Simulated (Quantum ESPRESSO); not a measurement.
# Band extrema and thermoelectric coefficients of MgS, part 3 of 7

Wanted: the gap, valleys, effective masses and constant-relaxation-time transport of MgS.

Quantum ESPRESSO 7.5; DFT LDA, scalar-relativistic, plane waves, GBRV ultrasoft pseudopotentials.

So far, gap on the ground-state mesh (eV): step 2 (a first look on a coarse mesh) 3.15; step 3 (relaxing cell and atoms, occupations fixed, SCF threshold …) 3.35. The relaxed cell has a = 3.984, c = 6.356 Å (conventional setting).

**4. Ground state**

The self-consistent density of the unstrained cell, on which its band runs build.

scf.in

```
 &control
    calculation='scf',
    prefix='x',
    outdir='./tmp',
    pseudo_dir='./pseudo',
    tprnfor=.true.,
    tstress=.true.,
 /
 &system
    ibrav=0,
    nat=4,
    ntyp=2,
    ecutwfc=45.0,
    ecutrho=270.0,
    occupations='fixed',
    nbnd=18,
 /
 &electrons
    conv_thr=1.0d-12,
    mixing_beta=0.7,
    electron_maxstep=100,
 /
ATOMIC_SPECIES
 Mg     24.3050  Mg.upf
 S      32.0600  S.upf
CELL_PARAMETERS angstrom
     3.984064570    0.000000000    0.000000000
    -1.992032285    3.450301127    0.000000000
     0.000000000    0.000000000    6.356290860
ATOMIC_POSITIONS crystal
 Mg     0.666666667   0.333333333   0.496539184
 Mg     0.333333333   0.666666667   0.996539184
 S      0.333333333   0.666666667   0.378459815
 S      0.666666667   0.333333333   0.878459816
K_POINTS automatic
 6 6 4 0 0 0
```

The run is started by

```
$ OMP_NUM_THREADS=1 mpirun -n 4 pw.x -nk 4 -in scf.in > scf.out
```

Output:

```text
[banner, memory and clock lines left out]
Program PWSCF v.7.5

     Message from routine setup:
     using ibrav=0 with symmetry is DISCOURAGED, use correct ibrav instead

     G-vector sticks info

     bravais-lattice index     =            0
     lattice parameter (alat)  =       7.5288  a.u.
     unit-cell volume          =     589.6356 (a.u.)^3
     number of atoms/cell      =            4
     number of atomic types    =            2
     number of electrons       =        32.00
     number of Kohn-Sham states=           18
     kinetic-energy cutoff     =      45.0000  Ry
     charge density cutoff     =     270.0000  Ry
     scf convergence threshold =      1.0E-12
     mixing beta               =       0.7000
     number of iterations used =            8  plain     mixing
     Exchange-correlation=  SLA  PZ   NOGX NOGC
                           (   1   1   0   0   0   0   0)

     celldm(1)=   7.528791  celldm(2)=   0.000000  celldm(3)=   0.000000
     celldm(4)=   0.000000  celldm(5)=   0.000000  celldm(6)=   0.000000

     crystal axes: (cart. coord. in units of alat)
               a(1) = (   1.000000   0.000000   0.000000 )
               a(2) = (  -0.500000   0.866025   0.000000 )
               a(3) = (   0.000000   0.000000   1.595429 )

     reciprocal axes: (cart. coord. in units 2 pi/alat)
               b(1) = (  1.000000  0.577350 -0.000000 )
               b(2) = (  0.000000  1.154701  0.000000 )
               b(3) = (  0.000000 -0.000000  0.626791 )

     PseudoPot. # 1 for Mg read from file:
     ./pseudo/Mg.upf
     Pseudo is Ultrasoft, Zval = 10.0
     Using radial grid of  821 points,  7 beta functions with:
                l(1) =   0
                l(2) =   0
                l(3) =   0
                l(4) =   1
                l(5) =   1
                l(6) =   2
                l(7) =   2
     Q(r) pseudized with  8 coefficients,  rinner =    1.200   1.200   1.200
                                                       1.200   1.200

     PseudoPot. # 2 for S  read from file:
     ./pseudo/S.upf
     Pseudo is Ultrasoft + core correction, Zval =  6.0
     Using radial grid of  907 points,  6 beta functions with:
                l(1) =   0
                l(2) =   0
                l(3) =   1
                l(4) =   1
                l(5) =   2
                l(6) =   2
     Q(r) pseudized with  8 coefficients,  rinner =    1.300   1.300   1.300
                                                       1.300   1.300

     atomic species   valence    mass     pseudopotential
     Mg               10.00    24.30500     Mg( 1.00)
     S                 6.00    32.06000     S ( 1.00)

     12 Sym. Ops. (no inversion) found ( 6 have fractional translation)

   Cartesian axes

     site n.     atom                  positions (alat units)
         1        Mg     tau(   1) = (   0.5000000   0.2886751   0.7921929  )
         2        Mg     tau(   2) = (  -0.0000000   0.5773503   1.5899072  )
         3        S      tau(   3) = (  -0.0000000   0.5773503   0.6038056  )
         4        S      tau(   4) = (   0.5000000   0.2886751   1.4015200  )

     number of k points=    21
                       cart. coord. in units 2pi/alat
        k(    1) = (   0.0000000   0.0000000   0.0000000), wk =   0.0138889
        k(    2) = (   0.0000000   0.0000000   0.1566977), wk =   0.0277778
        k(    3) = (   0.0000000   0.0000000  -0.3133954), wk =   0.0138889
        k(    4) = (   0.0000000   0.1924501   0.0000000), wk =   0.0833333
        k(    5) = (   0.0000000   0.1924501   0.1566977), wk =   0.1666667
        k(    6) = (   0.0000000   0.1924501  -0.3133954), wk =   0.0833333
        k(    7) = (   0.0000000   0.3849002   0.0000000), wk =   0.0833333
        k(    8) = (   0.0000000   0.3849002   0.1566977), wk =   0.1666667
        k(    9) = (   0.0000000   0.3849002  -0.3133954), wk =   0.0833333
        k(   10) = (   0.0000000  -0.5773503   0.0000000), wk =   0.0416667
        k(   11) = (   0.0000000  -0.5773503   0.1566977), wk =   0.0833333
        k(   12) = (   0.0000000  -0.5773503  -0.3133954), wk =   0.0416667
        k(   13) = (   0.1666667   0.2886751   0.0000000), wk =   0.0833333
        k(   14) = (   0.1666667   0.2886751   0.1566977), wk =   0.1666667
        k(   15) = (   0.1666667   0.2886751  -0.3133954), wk =   0.0833333
        k(   16) = (   0.1666667   0.4811252   0.0000000), wk =   0.1666667
        k(   17) = (   0.1666667   0.4811252   0.1566977), wk =   0.3333333
        k(   18) = (   0.1666667   0.4811252  -0.3133954), wk =   0.1666667
        k(   19) = (   0.3333333   0.5773503   0.0000000), wk =   0.0277778
        k(   20) = (   0.3333333   0.5773503   0.1566977), wk =   0.0555556
        k(   21) = (   0.3333333   0.5773503  -0.3133954), wk =   0.0277778

     Dense  grid:    44151 G-vectors     FFT dimensions: (  40,  40,  64)

     Smooth grid:    24045 G-vectors     FFT dimensions: (  36,  36,  54)

     Initial potential from superposition of free atoms

     starting charge      31.3995, renormalised to      32.0000
     Starting wfcs are   18 randomized atomic wfcs

     per-process dynamical memory:    37.9 Mb

     Self-consistent Calculation

     iteration #  1     ecut=    45.00 Ry     beta= 0.70
     Davidson diagonalization with overlap
     ethr =  1.00E-02,  avg # of iterations =  5.5

     total energy              =    -298.59036522 Ry
     estimated scf accuracy    <       0.37661910 Ry

     iteration #  2     ecut=    45.00 Ry     beta= 0.70
     Davidson diagonalization with overlap
     ethr =  1.18E-03,  avg # of iterations =  2.4

     total energy              =    -298.71433803 Ry
     estimated scf accuracy    <       0.08488626 Ry

     iteration #  3     ecut=    45.00 Ry     beta= 0.70
     Davidson diagonalization with overlap
     ethr =  2.65E-04,  avg # of iterations =  2.9

     total energy              =    -298.72732490 Ry
     estimated scf accuracy    <       0.00246783 Ry

     iteration #  4     ecut=    45.00 Ry     beta= 0.70
     Davidson diagonalization with overlap
     ethr =  7.71E-06,  avg # of iterations = 10.0

     total energy              =    -298.72844599 Ry
     estimated scf accuracy    <       0.00115233 Ry

     iteration #  5     ecut=    45.00 Ry     beta= 0.70
     Davidson diagonalization with overlap
     ethr =  3.60E-06,  avg # of iterations =  3.3

     total energy              =    -298.72882201 Ry
     estimated scf accuracy    <       0.00026335 Ry

     iteration #  6     ecut=    45.00 Ry     beta= 0.70
     Davidson diagonalization with overlap
     ethr =  8.23E-07,  avg # of iterations =  2.2

     total energy              =    -298.72885644 Ry
     estimated scf accuracy    <       0.00000980 Ry

     iteration #  7     ecut=    45.00 Ry     beta= 0.70
     Davidson diagonalization with overlap
     ethr =  3.06E-08,  avg # of iterations =  4.8

     total energy              =    -298.72886576 Ry
     estimated scf accuracy    <       0.00000371 Ry

     iteration #  8     ecut=    45.00 Ry     beta= 0.70
     Davidson diagonalization with overlap
     ethr =  1.16E-08,  avg # of iterations =  2.0

     total energy              =    -298.72886556 Ry
     estimated scf accuracy    <       0.00000102 Ry

     iteration #  9     ecut=    45.00 Ry     beta= 0.70
     Davidson diagonalization with overlap
     ethr =  3.18E-09,  avg # of iterations =  3.4

     total energy              =    -298.72886593 Ry
     estimated scf accuracy    <          2.8E-09 Ry

     iteration # 10     ecut=    45.00 Ry     beta= 0.70
     Davidson diagonalization with overlap
     ethr =  8.77E-12,  avg # of iterations = 10.1

     total energy              =    -298.72886596 Ry
     estimated scf accuracy    <          5.2E-09 Ry

     iteration # 11     ecut=    45.00 Ry     beta= 0.70
     Davidson diagonalization with overlap
     ethr =  8.77E-12,  avg # of iterations =  1.1

     total energy              =    -298.72886596 Ry
     estimated scf accuracy    <          2.4E-09 Ry

     iteration # 12     ecut=    45.00 Ry     beta= 0.70
     Davidson diagonalization with overlap
     ethr =  7.42E-12,  avg # of iterations =  2.0

     total energy              =    -298.72886596 Ry
     estimated scf accuracy    <          9.7E-11 Ry

     iteration # 13     ecut=    45.00 Ry     beta= 0.70
     Davidson diagonalization with overlap
     ethr =  3.04E-13,  avg # of iterations =  3.7

     End of self-consistent calculation

          k = 0.0000 0.0000 0.0000 (  2941 PWs)   bands (ev):

   -69.8542 -69.8540 -37.2977 -37.2942 -37.2929 -37.2929 -37.2922 -37.2922
    -8.2787  -7.4652  -0.1944   2.6467   2.6467   3.0877   3.0877   3.2325
     6.5810   7.7964

          k = 0.0000 0.0000 0.1567 (  2960 PWs)   bands (ev):

   -69.8541 -69.8541 -37.2972 -37.2948 -37.2928 -37.2928 -37.2923 -37.2923
    -8.1759  -7.6045   0.1898   2.4723   2.7075   2.7075   3.0192   3.0192
     7.2946   7.9502

          k = 0.0000 0.0000-0.3134 (  2978 PWs)   bands (ev):

   -69.8541 -69.8541 -37.2960 -37.2960 -37.2926 -37.2926 -37.2926 -37.2926
    -7.9080  -7.9080   1.1960   1.1960   2.8594   2.8594   2.8594   2.8594
     8.0682   8.0682

          k = 0.0000 0.1925 0.0000 (  2986 PWs)   bands (ev):

   -69.8541 -69.8540 -37.2975 -37.2944 -37.2934 -37.2930 -37.2929 -37.2924
    -8.1320  -7.3941   0.0305   1.8251   2.2495   2.4251   3.0205   3.1115
     7.5620   8.5648

          k = 0.0000 0.1925 0.1567 (  2995 PWs)   bands (ev):

   -69.8541 -69.8541 -37.2971 -37.2949 -37.2933 -37.2930 -37.2929 -37.2925
    -8.0369  -7.5178   0.3232   1.8017   2.0523   2.5034   2.8919   2.9231
     7.9413   8.7387

          k = 0.0000 0.1925-0.3134 (  2996 PWs)   bands (ev):

   -69.8541 -69.8541 -37.2960 -37.2960 -37.2931 -37.2931 -37.2927 -37.2927
    -7.7914  -7.7914   1.0467   1.0467   2.4197   2.4197   2.7038   2.7038
     8.6667   8.6667

          k = 0.0000 0.3849 0.0000 (  3014 PWs)   bands (ev):

   -69.8541 -69.8540 -37.2969 -37.2948 -37.2945 -37.2941 -37.2934 -37.2926
    -7.7804  -7.2749   0.4813   0.7348   1.1412   2.0782   2.6899   2.8468
     8.0692   8.5793

          k = 0.0000 0.3849 0.1567 (  3005 PWs)   bands (ev):

   -69.8541 -69.8540 -37.2967 -37.2954 -37.2943 -37.2939 -37.2933 -37.2927
    -7.7107  -7.3535   0.2549   0.7393   1.4575   2.1748   2.7146   2.7221
     7.8226   8.3928

          k = 0.0000 0.3849-0.3134 (  3006 PWs)   bands (ev):

[...]
8.0447   8.0447

          k = 0.0000-0.5774 0.0000 (  3038 PWs)   bands (ev):

[...]
7.7457   8.2496

          k = 0.0000-0.5774 0.1567 (  3020 PWs)   bands (ev):

[...]
7.5413   7.9060

          k = 0.0000-0.5774-0.3134 (  3004 PWs)   bands (ev):

[...]
7.6806   7.6806

          k = 0.1667 0.2887 0.0000 (  3000 PWs)   bands (ev):

[...]
8.7035   9.2606

          k = 0.1667 0.2887 0.1567 (  3005 PWs)   bands (ev):

[...]
8.4922   9.0991

          k = 0.1667 0.2887-0.3134 (  3010 PWs)   bands (ev):

[...]
8.6676   8.6676

          k = 0.1667 0.4811 0.0000 (  3013 PWs)   bands (ev):

[...]
8.2412   8.8157

          k = 0.1667 0.4811 0.1567 (  3010 PWs)   bands (ev):

[...]
8.1186   8.9055

          k = 0.1667 0.4811-0.3134 (  3020 PWs)   bands (ev):

   -69.8540 -69.8540 -37.2963 -37.2963 -37.2941 -37.2941 -37.2934 -37.2934
    -7.3983  -7.3983   0.1496   0.1496   1.7019   1.7019   2.5799   2.5799
     8.3029   8.3029

          k = 0.3333 0.5774 0.0000 (  2994 PWs)   bands (ev):

   -69.8540 -69.8540 -37.2958 -37.2958 -37.2944 -37.2944 -37.2944 -37.2935
    -7.3357  -7.3357   0.5875   0.8223   0.8223   1.7917   1.7948   1.7948
     7.8094  10.1155

          k = 0.3333 0.5774 0.1567 (  3015 PWs)   bands (ev):

   -69.8540 -69.8540 -37.2961 -37.2961 -37.2943 -37.2941 -37.2941 -37.2936
    -7.3315  -7.3315   0.4872   0.4872   0.7250   1.5603   2.2918   2.2918
     8.3355   9.5318

          k = 0.3333 0.5774-0.3134 (  3024 PWs)   bands (ev):

   -69.8540 -69.8540 -37.2964 -37.2964 -37.2940 -37.2940 -37.2939 -37.2939
    -7.3273  -7.3273   0.2747   0.2747   1.0991   1.0991   2.6867   2.6867
     8.8814   8.8815

     highest occupied, lowest unoccupied level (ev):     3.2325    6.5810

!    total energy              =    -298.72886596 Ry
     estimated scf accuracy    <          7.4E-13 Ry

     The total energy is the sum of the following terms:
     one-electron contribution =    -227.29084046 Ry
     hartree contribution      =     114.49998768 Ry
     xc contribution           =     -49.89316106 Ry
     ewald contribution        =    -136.04485212 Ry

     convergence has been achieved in  13 iterations

     Forces acting on atoms (cartesian axes, Ry/au):

     atom    1 type  1   force =     0.00000000   -0.00000000    0.00000294
     atom    2 type  1   force =     0.00000000    0.00000000    0.00000294
     atom    3 type  2   force =     0.00000000    0.00000000   -0.00000294
     atom    4 type  2   force =     0.00000000   -0.00000000   -0.00000294

     Total force =     0.000006     Total SCF correction =     0.000000

     Computing stress (Cartesian axis) and pressure

          total   stress  (Ry/bohr**3)                   (kbar)     P=        0.05
   0.00000040   0.00000000   0.00000000            0.06        0.00        0.00
   0.00000000   0.00000040   0.00000000            0.00        0.06        0.00
   0.00000000   0.00000000   0.00000025            0.00        0.00        0.04

     XML data file, charge density, pseudopotentials, collected wavefunctions
```

Elapsed: 14 s, on 4 MPI ranks of Arm Neoverse V1, shared host; peak memory 0.14 GiB; 55 s of CPU time.

At this level the gap is 3.35 eV on the k-mesh of the self-consistent run, which can miss the band edges.

[end of part 3 of 7]

[Launcher and loader lines and one remark on files are left out of these logs.]

[Logs are printed without paths, hosts, clocks, repeated set-up lines and the standing remarks that a program may print on its own settings, such as how far it seeks lower states.]

[Hosts, paths, dates, database ids (printed as entryN), source tags and the programs' standing remarks are cut or masked in the printed files.]
